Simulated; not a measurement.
# I_S (0) in a 56-atom cell of SrAl2S4 (Cccm)

How does the lattice of SrAl2S4 (Cccm) respond to I_S at charge 0, and which states lie at the filling edge? The model is a cell of 56 host atoms with 1 S taken out and 1 I put in.

Method: plane-wave PAW DFT, PBEsol; relaxation and single points of a defect supercell.

## 1. Set-up

The cell holds 56 atoms: 8 Sr, 16 Al, 31 S and 1 I. Its edges and angles: a = 14.695 Å, b = 11.978 Å, c = 11.937 Å, α = 75.8°, β = 52.2°, γ = 52.0°. It derives from SrAl2S4 (space group Cccm). Nearest the centre at fractional (0.324, 0.676, 0.591): I26 at 0.00 Å, Al13 at 2.25 Å, Al10 at 2.29 Å, Sr6 at 3.07 Å, Sr2 at 3.07 Å, S30 at 3.27 Å, S29 at 3.42 Å, S31 at 3.63 Å.

Known beforehand: the electronic dielectric constant, (5.15, 4.65, 4.64), and the static one, (9.32, 8.46, 7.92), from a response run on this crystal (DFPT, PBEsol) at that run's own cell.

The cell's shortest repeat is 11.8 Å.

The run is spin-polarised, with the moment locked to 1 μB.

## 2. Relaxing the atoms, PBEsol

Random displacements of about 0.05 Å break the site symmetry at the start, so that the relaxation can reach a distorted minimum if there is one. Forces are taken at one point at (¼, ¼, ¼). The electron count is odd, so at least one spin is unpaired; this run locks the moment at 1 μB.

q0_M1.relax/input.yaml

```yaml
crystal:
  lattice:
    - [0.0, 10.36681709, 10.41477452]
    - [5.91708563, 0.0, 10.41477452]
    - [5.91708563, 10.36681709, 0.0]
  atoms:
    - { symbol: Sr, position: [0.375, 0.875, 0.125] }
    - { symbol: Sr, position: [0.375, 0.875, 0.625] }
    - { symbol: Sr, position: [0.875, 0.375, 0.125] }
    - { symbol: Sr, position: [0.875, 0.375, 0.625] }
    - { symbol: Sr, position: [0.125, 0.625, 0.375] }
    - { symbol: Sr, position: [0.125, 0.625, 0.875] }
    - { symbol: Sr, position: [0.625, 0.125, 0.375] }
    - { symbol: Sr, position: [0.625, 0.125, 0.875] }
    - { symbol: Al, position: [0.11860939, 0.88139061, 0.11981368] }
    - { symbol: Al, position: [0.11860939, 0.88139061, 0.61981368] }
    - { symbol: Al, position: [0.61860939, 0.38139061, 0.11981368] }
    - { symbol: Al, position: [0.61860939, 0.38139061, 0.61981368] }
    - { symbol: Al, position: [0.38139061, 0.61860939, 0.38018632] }
    - { symbol: Al, position: [0.38139061, 0.61860939, 0.88018632] }
    - { symbol: Al, position: [0.88139061, 0.11860939, 0.38018632] }
    - { symbol: Al, position: [0.88139061, 0.11860939, 0.88018632] }
    - { symbol: Al, position: [0.36981368, 0.13018632, 0.36860939] }
    - { symbol: Al, position: [0.36981368, 0.13018632, 0.86860939] }
    - { symbol: Al, position: [0.86981368, 0.63018632, 0.36860939] }
    - { symbol: Al, position: [0.86981368, 0.63018632, 0.86860939] }
    - { symbol: Al, position: [0.13018632, 0.36981368, 0.13139061] }
    - { symbol: Al, position: [0.13018632, 0.36981368, 0.63139061] }
    - { symbol: Al, position: [0.63018632, 0.86981368, 0.13139061] }
    - { symbol: Al, position: [0.63018632, 0.86981368, 0.63139061] }
    - { symbol: S, position: [0.32363615, 0.67636385, 0.09106717] }
    - { symbol: I, position: [0.32363615, 0.67636385, 0.59106717] }
    - { symbol: S, position: [0.82363615, 0.17636385, 0.09106717] }
    - { symbol: S, position: [0.82363615, 0.17636385, 0.59106717] }
    - { symbol: S, position: [0.17636385, 0.82363615, 0.40893283] }
    - { symbol: S, position: [0.17636385, 0.82363615, 0.90893283] }
    - { symbol: S, position: [0.67636385, 0.32363615, 0.40893283] }
    - { symbol: S, position: [0.67636385, 0.32363615, 0.90893283] }
    - { symbol: S, position: [0.34106717, 0.15893283, 0.07363615] }
    - { symbol: S, position: [0.34106717, 0.15893283, 0.57363615] }
    - { symbol: S, position: [0.84106717, 0.65893283, 0.07363615] }
    - { symbol: S, position: [0.84106717, 0.65893283, 0.57363615] }
    - { symbol: S, position: [0.15893283, 0.34106717, 0.42636385] }
    - { symbol: S, position: [0.15893283, 0.34106717, 0.92636385] }
    - { symbol: S, position: [0.65893283, 0.84106717, 0.42636385] }
    - { symbol: S, position: [0.65893283, 0.84106717, 0.92636385] }
    - { symbol: S, position: [0.41743096, 0.91743096, 0.33256904] }
    - { symbol: S, position: [0.41743096, 0.91743096, 0.83256904] }
    - { symbol: S, position: [0.91743096, 0.41743096, 0.33256904] }
    - { symbol: S, position: [0.91743096, 0.41743096, 0.83256904] }
    - { symbol: S, position: [0.08256904, 0.08256904, 0.16743096] }
    - { symbol: S, position: [0.08256904, 0.08256904, 0.66743096] }
    - { symbol: S, position: [0.58256904, 0.58256904, 0.16743096] }
    - { symbol: S, position: [0.58256904, 0.58256904, 0.66743096] }
    - { symbol: S, position: [0.08256904, 0.58256904, 0.16743096] }
    - { symbol: S, position: [0.08256904, 0.58256904, 0.66743096] }
    - { symbol: S, position: [0.58256904, 0.08256904, 0.16743096] }
    - { symbol: S, position: [0.58256904, 0.08256904, 0.66743096] }
    - { symbol: S, position: [0.41743096, 0.41743096, 0.33256904] }
    - { symbol: S, position: [0.41743096, 0.41743096, 0.83256904] }
    - { symbol: S, position: [0.91743096, 0.91743096, 0.33256904] }
    - { symbol: S, position: [0.91743096, 0.91743096, 0.83256904] }
  host:
    repeats: [1, 1, 1]
    atoms:
      - { symbol: Sr, position: [0.375, 0.875, 0.125] }
      - { symbol: Sr, position: [0.375, 0.875, 0.625] }
      # ... 54 more atoms of the perfect host
basis:
  ecutwfc: 420
  xc_grid: 2
hamiltonian:
  xc: pbesol
kpoints:
  mp_grid: { grid: [1, 1, 1], shift: [0.25, 0.25, 0.25] }
magnetization:
  spin_polarized: true
  initial_magnetization: 1
  spin_locking: { lock_magnetization: hard }
scf:
  occupations: { method: fixed }
  max_iter: 80
output:
  forces: true
  charged_corrections:
    epsilon: [5.15, 4.65, 4.64]
    static_epsilon: [9.32, 8.46, 7.92]
    defect_position: [0.323636, 0.676364, 0.591067]
relax:
  f_tol: 0.02
  max_steps: 80
  random_displacement: { amplitude: 0.05, seed: 457 }
checkpoint:
  write: "../q0_M1.relax.run"
  compress: false
  write_wavefunctions: true
  write_every: 100000
```

Run with:

```
$ dft run input.yaml --threads 4 --pin off --max-ram 7536MiB --backend cpu --events-out ev --progress --plain --runs-dir out
```

Numbers of over 12 decimals in the logs are rounded to 6 here.

The program printed:

```text
[... repeated set-up lines and file paths are left out, and long positions are rounded to six places ...]
Engine: dft, aarch64-unknown-linux-gnu
Pseudopotentials: kind: paw
Pseudopotential: Sr, paw, valence charge 10, recommended cutoff 420 eV (normal), Sr.paw
Pseudopotential: Al, paw, valence charge 3, recommended cutoff 420 eV (normal), Al.paw
Pseudopotential: S, paw, valence charge 6, recommended cutoff 420 eV (normal), S.paw
Pseudopotential: I, paw, valence charge 17, recommended cutoff 420 eV (normal), I.paw
Functional definition: PBEsol
  exchange = pbesol_x
  correlation = pbesol_c
Crystal: 56 atoms, lattice volume = 1277.713 Å³
Basis set: ecut = 420 eV, 24919 PW (Γ), exchange–correlation on 200×162×160 points (8 copies of the dense FFT grid, shifted against one another)
Bands: 222, of which v1, the nominal top of the filled ones, is band 166 counted from 1 (165 counted from 0)
Symmetry: 1 space group operations
k-points: 1
Non-local potential: Sr, projectors of the file, l = 0: 3, l = 1: 2, l = 2: 2
Non-local potential: Al, projectors of the file, l = 0: 2, l = 1: 2, l = 2: 1
Non-local potential: S, projectors of the file, l = 0: 2, l = 1: 2, l = 2: 2
Non-local potential: I, projectors of the file, l = 0: 2, l = 1: 2, l = 2: 2, l = 3: 2
PAW form: soft (Blöchl's): semilocal exchange-correlation on the pseudo side does not see the compensation charge
PAW frozen core: Sr, regenerated for the run's functional, and the local potential with it (the file was generated under x = pbe(κ = 0.804, μ = 0.219515), c = pbe(β = 0.066725))
PAW frozen core: Al, regenerated for the run's functional, and the local potential with it (the file was generated under x = pbe(κ = 0.804, μ = 0.219515), c = pbe(β = 0.066725))
PAW frozen core: S, regenerated for the run's functional, and the local potential with it (the file was generated under x = pbe(κ = 0.804, μ = 0.219515), c = pbe(β = 0.066725))
PAW frozen core: I, regenerated for the run's functional, and the local potential with it (the file was generated under x = pbe(κ = 0.804, μ = 0.219515), c = pbe(β = 0.066725))
PAW one-centre angular grid: Sr, 110 points (default); XC on 64 Gauss nodes
PAW one-centre angular grid: Al, 110 points (default); XC on 64 Gauss nodes
PAW one-centre angular grid: S, 110 points (default); XC on 64 Gauss nodes
PAW one-centre angular grid: I, 590 points (default); XC on 64 Gauss nodes
Initial density: superposition of atomic densities (chi_scale 0.1, normalization cell, long waves kept (reshape's long-wave potential 0.08 eV rms))
Starting moments: Σ|m| = 1 μB on 56 of 56 sites
Initial wavefunctions: pseudopotential atomic-orbital guess
Functional: x = pbesol(κ = 0.804, μ = 0.123457), c = pbesol(β = 0.046)
SCF iter   1: F=—  HF=-71286.126440 eV  |F-HF|=—  |Δ(HF+E_count)|=         —  Δρ=1.95e-2 (↑1.95e-2 ↓1.95e-2)  dr2=4.17e1  dr2_m=8.54e-3  M=1.000 μB ∫|m|=1.004 μB  β_m=0.30  ethr=3.10e-3  ⟨swp⟩=8.0  Hψ=1823  notcnv=0  defer=108
preconditioner: auto → Resta (q_TF=auto, 2.178 Å⁻¹)  ε∞=4.0  [insulator: Δε(μ)=0.320 eV  Ē_g=9.674 eV  n_scr=196 (ndim 8)  ℏωp=16.7 eV  f_vac=0.000  ε∞_Penn≈4.0]
spin=Collinear: Resta preconditioning applied to the charge; magnetization (m = ρ↑ − ρ↓) channel mixes plain (no charge-response kernel on spin).
SCF iter   2: F=—  HF=-71278.138508 eV  |F-HF|=—  |Δ(HF+E_count)|=    7.99e0  Δρ=1.37e-2 (↑1.36e-2 ↓1.37e-2)  dr2=1.99e1  dr2_m=3.63e-3  M=1.000 μB ∫|m|=1.017 μB  β_m=0.63  ethr=3.10e-3  ⟨swp⟩=5.5  Hψ=832  notcnv=0  defer=108
SCF iter   3: F=—  HF=-71270.962747 eV  |F-HF|=—  |Δ(HF+E_count)|=    7.18e0  Δρ=3.26e-3 (↑3.26e-3 ↓2.61e-3)  dr2=6.20e-1  dr2_m=1.74e-2  M=1.000 μB ∫|m|=1.059 μB  β_m=0.77  ethr=3.10e-3  ⟨swp⟩=8.0  Hψ=956  notcnv=0  defer=109
SCF iter   4: F=—  HF=-71270.981810 eV  |F-HF|=—  |Δ(HF+E_count)|=   1.91e-2  Δρ=1.03e-3 (↑1.03e-3 ↓9.54e-4)  dr2=7.84e-2  dr2_m=6.22e-4  M=1.000 μB ∫|m|=1.058 μB  β_m=0.89  ethr=1.87e-4  ⟨swp⟩=6.5  Hψ=754  notcnv=0  defer=109
SCF iter   5: F=—  HF=-71271.005190 eV  |F-HF|=—  |Δ(HF+E_count)|=   2.34e-2  Δρ=2.97e-4 (↑2.97e-4 ↓2.93e-4)  dr2=1.13e-2  dr2_m=3.90e-5  M=1.000 μB ∫|m|=1.067 μB  β_m=0.92  ethr=2.37e-5  ⟨swp⟩=6.0  Hψ=642  notcnv=0  defer=109
SCF iter   6: F=—  HF=-71271.013206 eV  |F-HF|=—  |Δ(HF+E_count)|=   8.02e-3  Δρ=1.22e-4 (↑1.22e-4 ↓1.16e-4)  dr2=2.11e-3  dr2_m=7.53e-6  M=1.000 μB ∫|m|=1.068 μB  β_m=0.96  ethr=3.41e-6  ⟨swp⟩=5.0  Hψ=615  notcnv=0  defer=109
SCF iter   7: F=—  HF=-71271.017259 eV  |F-HF|=—  |Δ(HF+E_count)|=   4.05e-3  Δρ=5.25e-5 (↑5.25e-5 ↓4.41e-5)  dr2=3.00e-4  dr2_m=2.43e-6  M=1.000 μB ∫|m|=1.068 μB  β_m=0.98  ethr=6.38e-7  ⟨swp⟩=4.5  Hψ=789  notcnv=0  defer=109
SCF iter   8: F=—  HF=-71271.017693 eV  |F-HF|=—  |Δ(HF+E_count)|=   4.34e-4  Δρ=2.04e-5 (↑2.04e-5 ↓1.52e-5)  dr2=3.59e-5  dr2_m=5.41e-7  M=1.000 μB ∫|m|=1.068 μB  β_m=0.99  ethr=9.06e-8  ⟨swp⟩=3.0  Hψ=678  notcnv=0  defer=109
SCF iter   9: F=—  HF=-71271.017729 eV  |F-HF|=—  |Δ(HF+E_count)|=   3.66e-5  Δρ=5.91e-6 (↑5.91e-6 ↓4.60e-6)  dr2=2.94e-6  dr2_m=4.08e-8  M=1.000 μB ∫|m|=1.068 μB  β_m=1.00  ethr=3.02e-9  ⟨swp⟩=7.0  Hψ=1489  notcnv=0
SCF iter  10: F=-71271.017732 eV  HF=-71271.017732 eV  |F-HF|=1.95e-8  |Δ(HF+E_count)|=   2.51e-6  Δρ=2.12e-6 (↑2.12e-6 ↓1.65e-6)  dr2=4.14e-7  dr2_m=4.31e-9  M=1.000 μB ∫|m|=1.068 μB  ethr=8.88e-10  ⟨swp⟩=5.0  Hψ=1101  notcnv=0
SCF 1 converged in 10 iterations: F = -71271.017732 eV  dr2 = 4.14e-7
  greatest PAW one-centre occupation: 1.000 electrons in one spin orbital (limit 2), on the I atom at site 25 (counted from 0), in its partial waves of l = 2
relax step   1: F+E_penalty+E_count = -71271.01773176 eV  Δ(F+E_penalty+E_count) = +0.000e0 eV  max|allowed force component| = 6.429e0 eV/Å  Δτ_max = 0.0000 Å  (10 SCF iters, dr2 threshold 1.00e-5 eV, accepted)
[... the SCF cycles and remarks between the steps are left out from here to the last step ...]
relax step   2: F+E_penalty+E_count = -71273.19939178 eV  Δ(F+E_penalty+E_count) = -2.182e0 eV  max|allowed force component| = 1.307e0 eV/Å  Δτ_max = 0.1950 Å  (6 SCF iters, dr2 threshold 1.00e-4 eV, accepted)
relax step   3: F+E_penalty+E_count = -71273.53760911 eV  Δ(F+E_penalty+E_count) = -3.382e-1 eV  max|allowed force component| = 4.049e-1 eV/Å  Δτ_max = 0.2000 Å  (6 SCF iters, dr2 threshold 1.00e-4 eV, accepted)
relax step   4: F+E_penalty+E_count = -71273.63801485 eV  Δ(F+E_penalty+E_count) = -1.004e-1 eV  max|allowed force component| = 3.571e-1 eV/Å  Δτ_max = 0.1491 Å  (6 SCF iters, dr2 threshold 1.02e-5 eV, accepted)
relax step   5: F+E_penalty+E_count = -71273.68273165 eV  Δ(F+E_penalty+E_count) = -4.472e-2 eV  max|allowed force component| = 3.127e-1 eV/Å  Δτ_max = 0.1527 Å  (6 SCF iters, dr2 threshold 1.22e-5 eV, accepted)
relax step   6: F+E_penalty+E_count = -71273.70951437 eV  Δ(F+E_penalty+E_count) = -2.678e-2 eV  max|allowed force component| = 9.314e-2 eV/Å  Δτ_max = 0.0577 Å  (5 SCF iters, dr2 threshold 7.50e-5 eV, accepted)
relax step   7: F+E_penalty+E_count = -71273.73312663 eV  Δ(F+E_penalty+E_count) = -2.361e-2 eV  max|allowed force component| = 1.656e-1 eV/Å  Δτ_max = 0.1347 Å  (8 SCF iters, dr2 threshold 7.70e-7 eV, accepted)
relax step   8: F+E_penalty+E_count = -71273.74189360 eV  Δ(F+E_penalty+E_count) = -8.767e-3 eV  max|allowed force component| = 1.533e-1 eV/Å  Δτ_max = 0.0862 Å  (7 SCF iters, dr2 threshold 2.43e-6 eV, accepted)
relax step   9: F+E_penalty+E_count = -71273.75148983 eV  Δ(F+E_penalty+E_count) = -9.596e-3 eV  max|allowed force component| = 6.895e-2 eV/Å  Δτ_max = 0.0349 Å  (5 SCF iters, dr2 threshold 2.02e-5 eV, accepted)
relax step  10: F+E_penalty+E_count = -71273.75621038 eV  Δ(F+E_penalty+E_count) = -4.721e-3 eV  max|allowed force component| = 5.720e-2 eV/Å  Δτ_max = 0.0456 Å  (6 SCF iters, dr2 threshold 9.62e-7 eV, accepted)
relax step  11: F+E_penalty+E_count = -71273.75797978 eV  Δ(F+E_penalty+E_count) = -1.769e-3 eV  max|allowed force component| = 2.576e-2 eV/Å  Δτ_max = 0.0212 Å  (6 SCF iters, dr2 threshold 6.62e-7 eV, accepted)
relax step  12: F+E_penalty+E_count = -71273.75829318 eV  Δ(F+E_penalty+E_count) = -3.134e-4 eV  max|allowed force component| = 2.347e-2 eV/Å  Δτ_max = 0.0461 Å  (7 SCF iters, accepted)
SCF iter   1: F=—  HF=-71273.758246 eV  |F-HF|=—  |Δ(HF+E_count)|=         —  Δρ=1.79e-4 (↑1.79e-4 ↓1.73e-4)  dr2=1.93e-3  dr2_m=1.04e-5  M=1.000 μB ∫|m|=1.059 μB  β_m=0.30  ethr=7.21e-6  ⟨swp⟩=7.0  Hψ=908  notcnv=0  defer=109
SCF iter   2: F=—  HF=-71273.757920 eV  |F-HF|=—  |Δ(HF+E_count)|=   3.26e-4  Δρ=1.15e-4 (↑1.15e-4 ↓1.11e-4)  dr2=7.40e-4  dr2_m=6.07e-6  M=1.000 μB ∫|m|=1.059 μB  β_m=0.53  ethr=5.84e-7  ⟨swp⟩=2.0  Hψ=631  notcnv=0  defer=109
SCF iter   3: F=—  HF=-71273.757735 eV  |F-HF|=—  |Δ(HF+E_count)|=   1.85e-4  Δρ=2.89e-5 (↑2.89e-5 ↓2.70e-5)  dr2=2.48e-5  dr2_m=6.10e-7  M=1.000 μB ∫|m|=1.059 μB  β_m=0.71  ethr=2.24e-7  ⟨swp⟩=2.0  Hψ=679  notcnv=0  defer=109
SCF iter   4: F=—  HF=-71273.758786 eV  |F-HF|=—  |Δ(HF+E_count)|=   1.05e-3  Δρ=5.65e-6 (↑5.65e-6 ↓5.27e-6)  dr2=2.19e-6  dr2_m=3.01e-8  M=1.000 μB ∫|m|=1.059 μB  β_m=0.74  ethr=7.48e-9  ⟨swp⟩=2.5  Hψ=680  notcnv=0  defer=109
SCF iter   5: F=—  HF=-71273.758787 eV  |F-HF|=—  |Δ(HF+E_count)|=   2.14e-7  Δρ=1.51e-6 (↑1.51e-6 ↓1.47e-6)  dr2=1.63e-7  dr2_m=1.31e-9  M=1.000 μB ∫|m|=1.059 μB  β_m=0.87  ethr=6.61e-10  ⟨swp⟩=2.5  Hψ=639  notcnv=0  defer=109
SCF iter   6: F=-71273.758787 eV  HF=-71273.758787 eV  |F-HF|=1.67e-8  |Δ(HF+E_count)|=   1.34e-7  Δρ=5.68e-7 (↑5.39e-7 ↓5.68e-7)  dr2=2.62e-8  dr2_m=1.21e-10  M=1.000 μB ∫|m|=1.059 μB  ethr=3.02e-11  ⟨swp⟩=5.0  Hψ=1436  notcnv=0
SCF 13 converged in 6 iterations: F = -71273.758787 eV  dr2 = 2.62e-8
relax step  13: F+E_penalty+E_count = -71273.75878682 eV  Δ(F+E_penalty+E_count) = -4.936e-4 eV  max|allowed force component| = 9.307e-3 eV/Å  Δτ_max = 0.0199 Å  (6 SCF iters, accepted)
NSCF: frozen V_eff on 1 k-points
the band table was solved once a step of the walk had ended and its energy, with any forces and stress, was formed, with the checks that follow a solve (2380 applications of the Hamiltonian). They found nothing against the state; [...]
SCF converged after 6 iterations
Stability checked in part: among states of this total moment the steps that led to this state did not find it unstable. No probe was made; neither looks for a lower state of another moment (fixed_total_moment; see scf.lower_state_search)
Magnetization: 1.0000 μB (166.0000 up, 165.0000 down)
Absolute magnetization: 1.0594 μB (∫|ρ↑−ρ↓|, with the PAW one-centre terms)
Spin contamination: 0.0023 ħ² per cell (⟨S²⟩ above its minimum at these occupations)
Per-site moments (μB) at R_I (Å): [(0.0016353, 1.253771), (0.026316, 1.261235), (0.000660746, 1.251340), [... 53 left out ...]
Free energy (F): -71273.758787 eV
Harris-Foulkes:  -71273.758787 eV  (|F-HF|=1.67e-8)
Internal energy: -71273.758787 eV  (E = F + TS)
E sigma→0 (E₀):  -71273.758787 eV
Fermi energy:    7.580927 (↑ 7.580927, ↓ 4.596405) eV
--- Per-component energies (eV) ---
  E_band       = -1315.247687
  E_kinetic    = 5872.249749
  E_local      = -12491.432775  (includes V_loc(G=0)·N_el)
  E_nonlocal   = 2586.789266
  E_hartree    = 4154.538806
  E_xc         = -5135.019180
  E_vxc        = -4627.366034  (∫ρ·V_xc dr)
  E_paw        = -51280.183720  (= ΣΔE_a)
  E_vpaw       = -964.565024  (= ΣTr[D̂ρ^β])
  E_aug_tail   = 0.000021  (compensation charges beyond the density's cutoff)
  E_ewald      = -14984.414528
  E_core_change = 3.713574  (= ΣΔE_core)
  E_smearing   = -0.000000  (= −TS)
  E_closure    = 0.000000  (closes the sum)
  Σ components = -71273.758787   (vs F -71273.758787, Δ=0.00e0)
--- Forces (eV/Å), atoms counted from 1 ---
  atom   1  Sr    -0.00214626    -0.00098144     0.00131838
  atom   2  Sr     0.00016877    -0.00115435    -0.00605307
  [... 3 atoms left out ...]
  atom   6  Sr    -0.00334866    -0.00247254     0.00665581
  [... 3 atoms left out ...]
  atom  10  Al     0.00513822     0.00293048     0.00716229
  [... 1 atom left out ...]
  atom  12  Al     0.00930712    -0.00464425     0.00010146
  atom  13  Al    -0.00448193     0.00156298    -0.00077624
  [... 12 atoms left out ...]
  atom  26  I      0.00693390    -0.00229366    -0.00839416
  [... 2 atoms left out ...]
  atom  29  S      0.00880504     0.00093384    -0.00704463
  atom  30  S      0.00220861     0.00029914    -0.00070672
  atom  31  S     -0.00522687     0.00733564    -0.00130543
  [... 14 atoms left out ...]
  atom  46  S      0.00461391    -0.00003997     0.00274235
  [... 10 atoms left out ...]
  max |Σ_I F_I| component: 3.93e-5 eV/Å
--- Band table (eV) ---
  k-point 0 ↑: bands = ["-39.4709", "-39.4491", "-39.4311", "-39.3683", [... 214 left out ...] "10.8556", "10.9025", "10.9574", "11.0119"]
  k-point 0 ↓: bands = ["-39.4586", "-39.4331", "-39.4211", "-39.3513", [... 214 left out ...] "10.8766", "10.9260", "10.9691", "11.0237"]
--- Relaxed structure (13 steps of the walk, 13 accepted, 0 SCFs on fresh bases) ---
  F+E_penalty+E_count = -71273.75878682 eV   max|allowed force component| = 9.307e-3 eV/Å
  atoms:
    - { symbol: Sr, position: [0.374717, 0.877151, 0.122206] }
    - { symbol: Sr, position: [0.364128, 0.885160, 0.628910] }
    [... 3 atoms left out ...]
    - { symbol: Sr, position: [0.102118, 0.635909, 0.899845] }
    [... 3 atoms left out ...]
    - { symbol: Al, position: [0.124779, 0.903388, 0.612948] }
    [... 1 atom left out ...]
    - { symbol: Al, position: [0.625559, 0.372441, 0.619500] }
    - { symbol: Al, position: [0.377732, 0.619219, 0.359213] }
    [... 12 atoms left out ...]
    - { symbol: I, position: [0.367066, 0.604053, 0.585235] }
    [... 2 atoms left out ...]
    - { symbol: S, position: [0.171568, 0.830990, 0.410863] }
    - { symbol: S, position: [0.180569, 0.817704, 0.907012] }
    - { symbol: S, position: [0.693918, 0.307846, 0.403426] }
    [... 14 atoms left out ...]
    - { symbol: S, position: [0.068410, 0.114453, 0.675147] }
    [... 10 atoms left out ...]
```

Elapsed: 5.1 min, on 4 threads of Arm Neoverse V1, shared host; peak memory 3.2 GiB; 20 min of CPU time.

Relaxation path:

| step | energy less that of the first step (eV) | largest force component (eV/Å) |
| --- | --- | --- |
| 1 | 0.0000 | 6.4292 |
| 2 | -2.1817 | 1.3075 |
| 3 | -2.5199 | 0.4049 |
| 4 | -2.6203 | 0.3571 |
| 5 | -2.6650 | 0.3127 |
| 6 | -2.6918 | 0.0931 |
| 7 | -2.7154 | 0.1656 |
| 8 | -2.7242 | 0.1533 |
| 9 | -2.7338 | 0.0689 |
| 10 | -2.7385 | 0.0572 |
| 11 | -2.7402 | 0.0258 |
| 12 | -2.7406 | 0.0235 |
| 13 | -2.7411 | 0.0093 |

The atoms that moved most (Å, from the sites as typed, ahead of the random displacement, the mean shift of all atoms taken out):

| atom | dx | dy | dz | length |
| --- | --- | --- | --- | --- |
| I26 | -0.465 | 0.388 | -0.301 | 0.677 |
| Al10 | 0.087 | -0.009 | 0.293 | 0.305 |
| S46 | 0.232 | -0.068 | 0.184 | 0.304 |
| Al13 | -0.123 | -0.257 | -0.032 | 0.287 |
| Sr6 | 0.209 | 0.019 | -0.125 | 0.244 |
| S31 | -0.129 | 0.123 | 0.018 | 0.179 |
| S53 | -0.080 | -0.139 | -0.038 | 0.165 |
| S56 | -0.036 | 0.010 | 0.141 | 0.145 |

The largest force component ends at 0.0093 eV/Å, within the tolerance of 0.02 eV/Å. The energy fell by 2.74 eV, counted from the randomly displaced start.

Neighbours of I26 at the end:

| atom | distance (Å) |
| --- | --- |
| Al13 | 2.572 |
| Al10 | 3.008 |
| Sr6 | 3.219 |
| S31 | 3.219 |
| Al12 | 3.264 |
| S30 | 3.476 |
| Sr2 | 3.502 |
| S54 | 3.505 |

(Continued in part 2 of 2.)

[Logs are printed without paths, hosts, clocks, repeated set-up lines and the standing remarks that a program may print on its own settings, such as how far it seeks lower states.]

[Hosts, paths, dates, database ids (printed as entryN), source tags and the programs' standing remarks are cut or masked in the printed files.]

[A defect's name tells the site on which it was built; relaxed atoms can leave that site.]

[For some hosts the program warned that the k-mesh of the response run may be too coarse for force constants and the static dielectric constant; such warnings are not shown here.]
